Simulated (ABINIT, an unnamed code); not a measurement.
# NaI (Fm-3m): Bethe-Salpeter spectra with ABINIT, part 2 of 3

Aim: the absorption spectrum of NaI (Fm-3m) with electron-hole interaction, and what each part of the kernel does.

ABINIT 10.8.3 and the unnamed code; PBE and many-body steps on it, plane waves. Known limits of the many-body steps: not at the basis limit; no spin-orbit coupling; bindings not settled in the k mesh.

So far. Step 5 (Excitons): The lowest state lies at 4.586 eV, 0.803 eV under the direct gap. Step 6 (Triplet (no exchange term)): The lowest triplet lies at 4.566 eV; without spin-orbit coupling triplets are dark, so no spectrum is read.

## 7. Beyond Tamm-Dancoff

Level of this step: Bethe-Salpeter equation on PBE with a scissors shift, plane waves, norm-conserving pseudopotentials (ABINIT).

Contents of run.abi:

```
acell 3*1.0 Angstrom
rprim 
  0.000000000000 3.236400000000 3.236400000000
  3.236400000000 -0.000000000000 3.236400000000
  3.236400000000 3.236400000000 -0.000000000000
ntypat 2
znucl 11 53
natom 2
typat 1 2
xred 
  0.000000000000 0.000000000000 0.000000000000
  0.500000000000 0.500000000000 0.500000000000
pp_dirpath "pseudos"
pseudos "Na.upf, I.upf"
ecut 38
ngkpt 4 4 4
nshiftk 1
shiftk 0 0 0
kptopt 1
chksymbreak 0
istwfk *1
occopt 1
irdwfk 1
optdriver 99
bs_calctype 1
mbpt_sciss 1.750 eV
bs_loband 6
nband 10
bs_exchange_term 1
bs_coulomb_term 11
bs_coupling 1
bs_algorithm 1
bs_freq_mesh 0 9 0.05 eV
zcut 0.15 eV
ecuteps 3.6
ecutwfn 19
inclvkb 2
irdscr 1
indata_prefix "in"
outdata_prefix "out"
tmpdata_prefix "tmp"
```

Started as:

```sh
> OMP_NUM_THREADS=1 mpirun -n 4 abinit run.abi > log
```

Numbers of over 12 decimals in the logs are rounded to 6 here.

Log:

```text
.Version 10.8.3 of ABINIT. v10.8.2 released Aug 2026.

 Symmetries : space group Fm -3 m (#225); Bravais cF (face-center cubic)
[... echo of the input left out ...]
== DATASET  1 ==================================================================
-   mpi_nproc: 4, omp_nthreads: 1 (-1 if OMP is not activated)

--- !DatasetInfo
iteration_state: {dtset: 1, }
dimensions: {natom: 2, nkpt: 8, mband: 10, nsppol: 1, nspinor: 1, nspden: 1, mpw: 1837, }
cutoff_energies: {ecut:  19.0, pawecutdg:  -1.0, }
electrons: {nelect:   1.60000000E+01, charge:   0.00000000E+00, occopt:   1.00000000E+00, tsmear:   1.00000000E-02, }

 Exciton: Calculation of dielectric properties by solving the Bethe-Salpeter equation
 in frequency domain and reciprocal space on a transitions basis set.
 Based on a program developed by L. Reining, V. Olevano, F. Sottile,
 S. Albrecht, and G. Onida. Incorporated in ABINIT by M. Giantomassi.

.Using double precision arithmetic ; gwpc =  8

[... cell and pseudopotentials left out ...]
--------------------------------------------------------------------------------

 ==== K-mesh for the wavefunctions ====
 Number of points in the irreducible wedge :     8
[... list of points left out ...]
 Together with 48 symmetry operations and time-reversal symmetry
 yields    64 points in the full Brillouin Zone.

 ==== Q-mesh for the screening function ====
 Number of points in the irreducible wedge :     8
[... list of points left out ...]
 Together with 48 symmetry operations and time-reversal symmetry
 yields    64 points in the full Brillouin Zone.

 vcoul_init : cutoff-mode = AUXILIARY_FUNCTION
 q-points for optical limit:   1
     1)      0.000010    0.000020    0.000030
 setmesh: FFT mesh size selected  =    25x   25x   25
[...]
q = (  1.123959  0.000000  0.000000) [r.l.u.]
 q = (  0.000000  1.123959  0.000000) [r.l.u.]
 q = (  0.000000  0.000000  1.123959) [r.l.u.]
 q = (  0.000000  0.973377  0.973377) [r.l.u.]
 q = (  0.973377  0.000000  0.973377) [r.l.u.]
 q = (  0.973377  0.973377  0.000000) [r.l.u.]
 Number of electrons calculated from density =   15.9693; Expected =   16.0000
 average of density, n =  0.034904
 r_s =    1.8982
 omega_plasma =   18.0215 [eV]

. Writing resonant excitonic Hamiltonian on file out_BSR; file size=   0.00 [Gb].
. Writing coupling excitonic Hamiltonian on file out_BSC; file size=   0.00 [Gb].
. Direct diagonalization of the full excitonic Hamiltonian, Matrix size= 768
. Using LAPACK sequential version to solve FHv = ev with H positive definite.
 First excitonic eigenvalue:    4.59 [eV].
 Last  excitonic eigenvalue:   10.67 [eV].

 GW  direct gap       5.39  0.00 [eV]
 EXC direct gap       4.59  0.00 [eV]
 EXC binding energy   0.80  0.00 [eV]

 Excitonic eigenvalues up to the GW energy gap [eV]
385 (  4.59  0.00)
386 (  4.59  0.00)
387 (  4.59  0.00)

 Macroscopic dielectric function:
 omega [eV] <KS_RPA_nlf>  <GW_RPA_nlf>  <BSE>
   0.0000   3.0460   0.0000   2.5762   0.0000   2.7958   0.0000
   0.0500   3.0461   0.0010   2.5763   0.0004   2.7959   0.0007
   0.1000   3.0466   0.0019   2.5765   0.0008   2.7963   0.0014
[...]
0.4000   3.0562   0.0077   2.5806   0.0033   2.8034   0.0057
   0.4500   3.0589   0.0087   2.5818   0.0037   2.8054   0.0065

 Writing KS-RPA macroscopic dielectric function without local fields to file: out_RPA_NLF_MDF
 Writing GW-RPA macroscopic dielectric function without local fields to file: out_GW_NLF_MDF
 Writing EXC Macroscopic dielectric function to file: out_EXC_MDF

== END DATASET(S) ==============================================================
================================================================================

 -outvars: echo values of variables after computation  --------
           etotal      0.0000000000E+00
            nband          10
             nkpt           8
          spgroup         225
 [... the other variables as echoed above ...]

 Calculation completed.
```

Numbers from this step:

| Quantity | Value |
| --- | --- |
| direct gap of the transition levels | 5.389 eV |
| transitions in the window | 384 |
| lowest state | 4.59 eV |
| binding of the lowest state below the direct gap | 0.7990 eV |
| Coulomb term of one mesh cell | 0.7765 eV |

The binding is 1.0 times the screened Coulomb term of one mesh cell (0.78 eV), so it is not shown settled.

The lowest state lies at 4.590 eV, 0.799 eV under the direct gap.

## 8. Dielectric constant by perturbation theory

This step: unnamed code; DFT, PBE, linear response to an electric field, plane waves, PAW.

The response to a uniform field gives ε∞, a yardstick for the screening that GW builds on its mesh.

Contents of input.yaml:

```yaml
crystal:
  lattice:
    - [0.0, 3.2364, 3.2364]
    - [3.2364, 0.0, 3.2364]
    - [3.2364, 3.2364, 0.0]
  atoms:
    - { symbol: Na, position: [0.0, 0.0, 0.0] }
    - { symbol: I, position: [0.5, 0.5, 0.5] }
kpoints:
  mp_grid: { grid: [6, 6, 6] }
hamiltonian:
  xc: pbe
scf:
  occupations: { method: fixed }
dielectric: {}
```

Started as:

```sh
> dft run input.yaml --threads 4 --pin off --max-ram 7372MiB --backend cpu --events-out ev --progress --plain --runs-dir out
```

Log:

```text
Engine: dft, aarch64-unknown-linux-gnu
Pseudopotentials: kind: paw
Pseudopotential: Na, paw, valence charge 9, recommended cutoff 420 eV (normal), Na.paw
Pseudopotential: I, paw, valence charge 17, recommended cutoff 420 eV (normal), I.paw
Functional definition: PBE
  parameter kappa = 0.804
  parameter beta = 0.066725
  exchange = pbe_x(kappa = kappa, mu = beta*pi^2/3)
  correlation = pbe_c(beta = beta)
[...]
site 0:
         1.20035   -0.00000   -0.00000
         0.00000    1.20035   -0.00000
         0.00000    0.00000    1.20035
    site 1:
        -1.20035    0.00000    0.00000
        -0.00000   -1.20035    0.00000
        -0.00000   -0.00000   -1.20035
  Z* charge neutrality: 1.349e-4 e pre-enforcement
  solved inside a basis spanned on kpoints, on 6×6×6 k-points, its susceptibility summed on 10×10×10: ε∞ is read to err by 7.4e-3, Z* by 1.8e-2 e (field_mesh: kpoints solves on kpoints); Z* is corrected for what the basis lacks
[key lines of the parts left out:]
SCF converged after 11 iterations
Free energy (F): -9001.882579 eV
Fermi energy:    3.033319 eV
```

Elapsed: 9.2 s, on 4 threads; peak memory 0.53 GiB; 33 s of CPU time.

The field response gives a mean ε∞ of 3.37, which the model screening below takes as its input.

## 9. Model screening

This step: ABINIT 10.8.3; Bethe-Salpeter equation on PBE with a scissors shift, plane waves, norm-conserving pseudopotentials.

Changes to run.abi since step 7:

```diff
@@ -27,8 +27,8 @@
 bs_loband 6
-nband 10
+nband 12
 bs_exchange_term 1
-bs_coulomb_term 11
-bs_coupling 1
-bs_algorithm 1
-bs_freq_mesh 0 9 0.05 eV
+bs_coulomb_term 21
+bs_coupling 0
+bs_algorithm 2
+bs_freq_mesh 0 11 0.1 eV
 zcut 0.15 eV
@@ -37,3 +37,6 @@
 inclvkb 2
-irdscr 1
+mdf_epsinf 3.37
+irdden 1
+bs_haydock_niter 300
+bs_haydock_tol -0.02 0
 indata_prefix "in"
```

Started as:

```sh
> OMP_NUM_THREADS=1 mpirun -n 4 abinit run.abi > log
```

Log:

```text
.Version 10.8.3 of ABINIT. v10.8.2 released Aug 2026.

 Symmetries : space group Fm -3 m (#225); Bravais cF (face-center cubic)
[... echo of the input left out ...]
== DATASET  1 ==================================================================
-   mpi_nproc: 4, omp_nthreads: 1 (-1 if OMP is not activated)

--- !DatasetInfo
iteration_state: {dtset: 1, }
dimensions: {natom: 2, nkpt: 8, mband: 12, nsppol: 1, nspinor: 1, nspden: 1, mpw: 1837, }
cutoff_energies: {ecut:  19.0, pawecutdg:  -1.0, }
[...]
0.1000   3.6005   0.0021   3.0370   0.0010   3.2847   0.0015
   0.2000   3.6026   0.0043   3.0379   0.0019   3.2862   0.0030
[...]
0.8000   3.6462   0.0179   3.0571   0.0078   3.3163   0.0123
   0.9000   3.6589   0.0204   3.0627   0.0088   3.3250   0.0139

== END DATASET(S) ==============================================================
================================================================================

 -outvars: echo values of variables after computation  --------
           etotal      0.0000000000E+00
            nband          12
             nkpt           8
          spgroup         225
 [... the other variables as echoed above ...]

 Calculation completed.
```

This step gave:

```yaml
direct_gap_of_the_transition_levels: 5.389 eV
transitions_in_the_window: 768
coulomb_term_of_one_mesh_cell: 0.7432 eV
```

The ε₂ has structure finer than the step of the table below, so its rows give means over 0.25 eV, whole bins alone (the curve runs from 0 to 10.9 eV). Peaks (eV: height): BSE 4.600: 3.72, 5.900: 11.4, 7.000: 6.42, 9.900: 5.42; no electron-hole interaction 5.400: 2.16, 6.800: 6.40, 7.800: 9.86, 8.200: 7.10, 9.500: 6.15; Kohn-Sham, no shift 3.600: 2.02, 5.100: 6.75, 6.000: 10.2, 6.500: 7.22, 7.800: 5.99, 8.800: 5.84.

Mean over the three Cartesian directions of q; broadening 0.15 eV; transition window only. Limits: finite bands, cutoff and mesh; no spin-orbit coupling; exciton not shown settled in the k mesh. Table of ε₂ by photon energy; means over each step:

| photon energy (eV) | BSE | no electron-hole interaction | Kohn-Sham, no shift |
| --- | --- | --- | --- |
| 0.25 | 0.00374 | 0.00240 | 0.00535 |
| 0.50 | 0.00752 | 0.00480 | 0.0109 |
| 0.75 | 0.0115 | 0.00730 | 0.0167 |
| 1.00 | 0.0157 | 0.00988 | 0.0230 |
| 1.25 | 0.0203 | 0.0126 | 0.0301 |
| 1.50 | 0.0254 | 0.0155 | 0.0382 |
| 1.75 | 0.0311 | 0.0187 | 0.0479 |
| 2.00 | 0.0378 | 0.0222 | 0.0600 |
| 2.25 | 0.0457 | 0.0261 | 0.0759 |
| 2.50 | 0.0555 | 0.0305 | 0.0985 |
| 2.75 | 0.0678 | 0.0356 | 0.134 |
| 3.00 | 0.0841 | 0.0416 | 0.206 |
| 3.25 | 0.107 | 0.0487 | 0.410 |
| 3.50 | 0.141 | 0.0576 | 1.28 |
| 3.75 | 0.200 | 0.0689 | 1.47 |
| 4.00 | 0.323 | 0.0842 | 0.610 |
| 4.25 | 0.693 | 0.106 | 0.519 |
| 4.50 | 2.32 | 0.142 | 0.746 |
| 4.75 | 2.75 | 0.212 | 1.65 |
| 5.00 | 1.08 | 0.420 | 4.93 |
| 5.25 | 0.948 | 1.30 | 5.80 |
| 5.50 | 1.78 | 1.47 | 4.66 |
| 5.75 | 6.07 | 0.611 | 5.54 |
| 6.00 | 8.34 | 0.525 | 8.60 |
| 6.25 | 4.27 | 0.748 | 6.49 |
| 6.50 | 3.37 | 1.67 | 6.54 |
| 6.75 | 3.52 | 4.95 | 4.54 |
| 7.00 | 5.61 | 5.78 | 3.09 |
| 7.25 | 4.57 | 4.67 | 3.93 |
| 7.50 | 4.36 | 5.56 | 4.03 |
| 7.75 | 3.22 | 8.57 | 5.71 |
| 8.00 | 2.03 | 6.50 | 5.42 |
| 8.25 | 2.25 | 6.53 | 5.46 |
| 8.50 | 2.23 | 4.55 | 5.13 |
| 8.75 | 3.50 | 3.09 | 5.18 |
| 9.00 | 4.29 | 3.95 | 3.88 |
| 9.25 | 3.69 | 4.03 | 2.70 |
| 9.50 | 3.95 | 5.71 | 2.02 |
| 9.75 | 4.80 | 5.43 | 1.90 |
| 10.00 | 4.67 | 5.46 | 0.903 |
| 10.25 | 3.41 | 5.12 | 0.467 |
| 10.50 | 3.39 | 5.18 | 0.414 |
| 10.75 | 4.19 | 3.89 | 0.235 |

## 10. Empty states on the mesh, 6×6×6 mesh, 22 bands

This step: DFT, PBE, plane waves, norm-conserving pseudopotentials.

Contents of run.abi:

```
acell 3*1.0 Angstrom
rprim 
  0.000000000000 3.236400000000 3.236400000000
  3.236400000000 -0.000000000000 3.236400000000
  3.236400000000 3.236400000000 -0.000000000000
ntypat 2
znucl 11 53
natom 2
typat 1 2
xred 
  0.000000000000 0.000000000000 0.000000000000
  0.500000000000 0.500000000000 0.500000000000
pp_dirpath "pseudos"
pseudos "Na.upf, I.upf"
ecut 38
ngkpt 6 6 6
nshiftk 1
shiftk 0.11 0.21 0.31
kptopt 3
chksymbreak 0
iscf -2
irdden 1
istwfk *1
nband 22
nbdbuf 4
tolwfr 1e-09
nstep 60
prtvol 0
indata_prefix "in"
outdata_prefix "out"
tmpdata_prefix "tmp"
```

Log:

```text
.Version 10.8.3 of ABINIT. v10.8.2 released Aug 2026.

 Symmetries : space group Fm -3 m (#225); Bravais cF (face-center cubic)
[... echo of the input left out ...]
== DATASET  1 ==================================================================
-   mpi_nproc: 4, omp_nthreads: 1 (-1 if OMP is not activated)

--- !DatasetInfo
iteration_state: {dtset: 1, }
dimensions: {natom: 2, nkpt: 216, mband: 22, nsppol: 1, nspinor: 1, nspden: 1, mpw: 5139, }
cutoff_energies: {ecut:  38.0, pawecutdg:  -1.0, }
[...]
-1.85343   -0.82153   -0.82153   -0.82153   -0.40079    0.00170    0.00346    0.00373
   0.14051    0.29378    0.29761    0.29794    0.35909    0.36454    0.39593    0.43244
   0.43293    0.43868    0.60247    0.79934    0.80486    0.81931
 prteigrs : prtvol=0 or 1, do not print more k-points.

== END DATASET(S) ==============================================================
================================================================================

 -outvars: echo values of variables after computation  --------
            nband          22
             nkpt         216
          spgroup         225
 [... the other variables as echoed above ...]

 Calculation completed.
```

This step gave:

```yaml
gap: 3.722 eV
k_of_the_valence_top: 0.0183, 0.035, 0.0517
k_of_the_conduction_bottom: 0.0183, 0.035, 0.0517
least_direct_gap: 3.722 eV
k_points_computed: 216
lowest_point_of_the_top_converged_band_above_the_valence_top: 11.84 eV
```

On this mesh the gap is 3.722 eV.

## 11. Denser, shifted k mesh (6×6×6)

This step: Bethe-Salpeter equation on PBE with a scissors shift, plane waves, norm-conserving pseudopotentials.

Changes to run.abi since step 10:

```diff
@@ -20,10 +20,23 @@
 chksymbreak 0
-iscf -2
+istwfk *1
+occopt 1
+irdwfk 1
+optdriver 99
+bs_calctype 1
+mbpt_sciss 1.750 eV
+bs_loband 6
+nband 13
+bs_exchange_term 1
+bs_coulomb_term 21
+bs_coupling 0
+bs_algorithm 2
+bs_freq_mesh 0 11 0.1 eV
+zcut 0.15 eV
+ecuteps 3
+ecutwfn 19
+inclvkb 2
+mdf_epsinf 3.37
 irdden 1
-istwfk *1
-nband 22
-nbdbuf 4
-tolwfr 1e-09
-nstep 60
-prtvol 0
+bs_haydock_niter 300
+bs_haydock_tol -0.02 0
 indata_prefix "in"
```

Log:

```text
.Version 10.8.3 of ABINIT. v10.8.2 released Aug 2026.

 Symmetries : space group Fm -3 m (#225); Bravais cF (face-center cubic)
[... echo of the input left out ...]
== DATASET  1 ==================================================================
-   mpi_nproc: 4, omp_nthreads: 1 (-1 if OMP is not activated)

--- !DatasetInfo
iteration_state: {dtset: 1, }
dimensions: {natom: 2, nkpt: 216, mband: 13, nsppol: 1, nspinor: 1, nspden: 1, mpw: 1833, }
cutoff_energies: {ecut:  19.0, pawecutdg:  -1.0, }
[...]
0.1000   3.5320   0.0018   3.0078   0.0009   3.3070   0.0014
   0.2000   3.5338   0.0036   3.0086   0.0017   3.3084   0.0028
[...]
0.8000   3.5706   0.0150   3.0259   0.0070   3.3369   0.0116
   0.9000   3.5813   0.0171   3.0308   0.0079   3.3451   0.0131

== END DATASET(S) ==============================================================
================================================================================

 -outvars: echo values of variables after computation  --------
           etotal      0.0000000000E+00
            nband          13
             nkpt         216
          spgroup         225
 [... the other variables as echoed above ...]

 Calculation completed.
```

This step gave:

* direct gap of the transition levels: 5.472 eV
* transitions in the window: 3240
* Coulomb term of one mesh cell: 0.4955 eV

Mean over the three Cartesian directions of q; broadening 0.15 eV; transition window only. Limits: finite bands, cutoff and mesh; no spin-orbit coupling; exciton not shown settled in the k mesh. Table of ε₂ by photon energy; read off at these points:

| photon energy (eV) | BSE | no electron-hole interaction | Kohn-Sham, no shift |
| --- | --- | --- | --- |
| 0.00 | 0 | 0 | 0 |
| 0.30 | 0.0042 | 0.0026 | 0.00547 |
| 0.60 | 0.00857 | 0.0052 | 0.0111 |
| 0.90 | 0.0131 | 0.0079 | 0.0171 |
| 1.20 | 0.0181 | 0.0107 | 0.0237 |
| 1.50 | 0.0235 | 0.0138 | 0.0311 |
| 1.80 | 0.0298 | 0.0171 | 0.0399 |
| 2.10 | 0.0370 | 0.0208 | 0.0506 |
| 2.40 | 0.0458 | 0.0250 | 0.0643 |
| 2.70 | 0.0568 | 0.0297 | 0.0831 |
| 2.90 | 0.0657 | 0.0333 | 0.101 |
| 3.20 | 0.0829 | 0.0395 | 0.145 |
| 3.50 | 0.107 | 0.0472 | 0.276 |
| 3.80 | 0.143 | 0.0567 | 0.600 |
| 4.10 | 0.206 | 0.0691 | 0.561 |
| 4.40 | 0.338 | 0.0863 | 1.14 |
| 4.70 | 0.807 | 0.112 | 1.68 |
| 5.00 | 2.39 | 0.162 | 1.81 |
| 5.30 | 2.23 | 0.335 | 3.87 |
| 5.60 | 4.31 | 0.544 | 5.41 |
| 5.90 | 4.27 | 0.658 | 7.30 |
| 6.20 | 5.68 | 1.24 | 6.92 |
| 6.40 | 8.56 | 1.60 | 5.59 |
| 6.50 | 6.96 | 1.74 | 5.29 |
| 6.80 | 4.40 | 1.93 | 4.82 |
| 7.10 | 4.13 | 4.31 | 6.61 |
| 7.40 | 4.07 | 5.77 | 6.63 |
| 7.70 | 4.27 | 7.31 | 6.45 |
| 8.00 | 3.51 | 6.52 | 4.89 |
| 8.20 | 4.00 | 5.41 | 4.87 |
| 8.40 | 4.61 | 5.03 | 4.62 |
| 8.50 | 4.49 | 4.84 | 4.29 |
| 8.80 | 4.50 | 6.40 | 3.67 |
| 9.10 | 4.08 | 6.64 | 3.22 |
| 9.40 | 3.31 | 6.64 | 2.24 |
| 9.70 | 3.12 | 5.04 | 1.94 |
| 10.00 | 2.84 | 4.87 | 1.59 |
| 10.30 | 2.89 | 4.13 | 1.33 |
| 10.60 | 2.35 | 3.56 | 1.03 |
| 10.90 | 2.00 | 3.08 | 0.769 |

## 12. Empty states on the mesh, 6×6×6 mesh, 22 bands

This step: DFT, PBE, plane waves, norm-conserving pseudopotentials.

Changes to run.abi since step 11:

```diff
@@ -20,23 +20,10 @@
 chksymbreak 0
+iscf -2
+irdden 1
 istwfk *1
-occopt 1
-irdwfk 1
-optdriver 99
-bs_calctype 1
-mbpt_sciss 1.750 eV
-bs_loband 6
-nband 13
-bs_exchange_term 1
-bs_coulomb_term 21
-bs_coupling 0
-bs_algorithm 2
-bs_freq_mesh 0 11 0.1 eV
-zcut 0.15 eV
-ecuteps 3
-ecutwfn 19
-inclvkb 2
-mdf_epsinf 3.37
-irdden 1
-bs_haydock_niter 300
-bs_haydock_tol -0.02 0
+nband 22
+nbdbuf 4
+tolwfr 1e-09
+nstep 60
+prtvol 0
 indata_prefix "in"
```

Log:

```text
.Version 10.8.3 of ABINIT. v10.8.2 released Aug 2026.

 Symmetries : space group Fm -3 m (#225); Bravais cF (face-center cubic)
[... echo of the input left out ...]
== DATASET  1 ==================================================================
-   mpi_nproc: 4, omp_nthreads: 1 (-1 if OMP is not activated)

--- !DatasetInfo
iteration_state: {dtset: 1, }
dimensions: {natom: 2, nkpt: 216, mband: 22, nsppol: 1, nspinor: 1, nspden: 1, mpw: 5139, }
cutoff_energies: {ecut:  38.0, pawecutdg:  -1.0, }
[...]
-1.85343   -0.82153   -0.82153   -0.82153   -0.40079    0.00170    0.00346    0.00373
   0.14051    0.29378    0.29761    0.29794    0.35909    0.36454    0.39593    0.43244
   0.43293    0.43868    0.60247    0.79934    0.80486    0.81931
 prteigrs : prtvol=0 or 1, do not print more k-points.

== END DATASET(S) ==============================================================
================================================================================

 -outvars: echo values of variables after computation  --------
            nband          22
             nkpt         216
          spgroup         225
 [... the other variables as echoed above ...]

 Calculation completed.
```

Numbers from this step:

```
gap                                                           : 3.722 eV
k of the valence top                                          : 0.0183, 0.035, 0.0517
k of the conduction bottom                                    : 0.0183, 0.035, 0.0517
least direct gap                                              : 3.722 eV
k points computed                                             : 216
lowest point of the top converged band, above the valence top : 11.84 eV
```

On this mesh the gap is 3.722 eV.

(Continued in part 3 of 3.)

[Paths, hosts, dates, memory and timing lines, banners, echoed tables and standing remarks are left out of the program output.]

[Logs are printed without paths, hosts, clocks, repeated set-up lines and the standing remarks that a program may print on its own settings, such as how far it seeks lower states.]

[Runs of the session that timed out or met a known fault of the program may be left out.]

[Hosts, paths, dates, database ids (printed as entryN), source tags and the programs' standing remarks are cut or masked in the printed files.]

[G0W0 gaps are taken among the corrected bands and points alone; a level outside them can change the order at an edge.]

[Where the unnamed code stands beside ABINIT at settings called matched, ABINIT's density can come from a denser mesh and the files from another edition; pairs whose starting gaps differed by over 0.03 eV were left out, so agreement reads better than it is.]
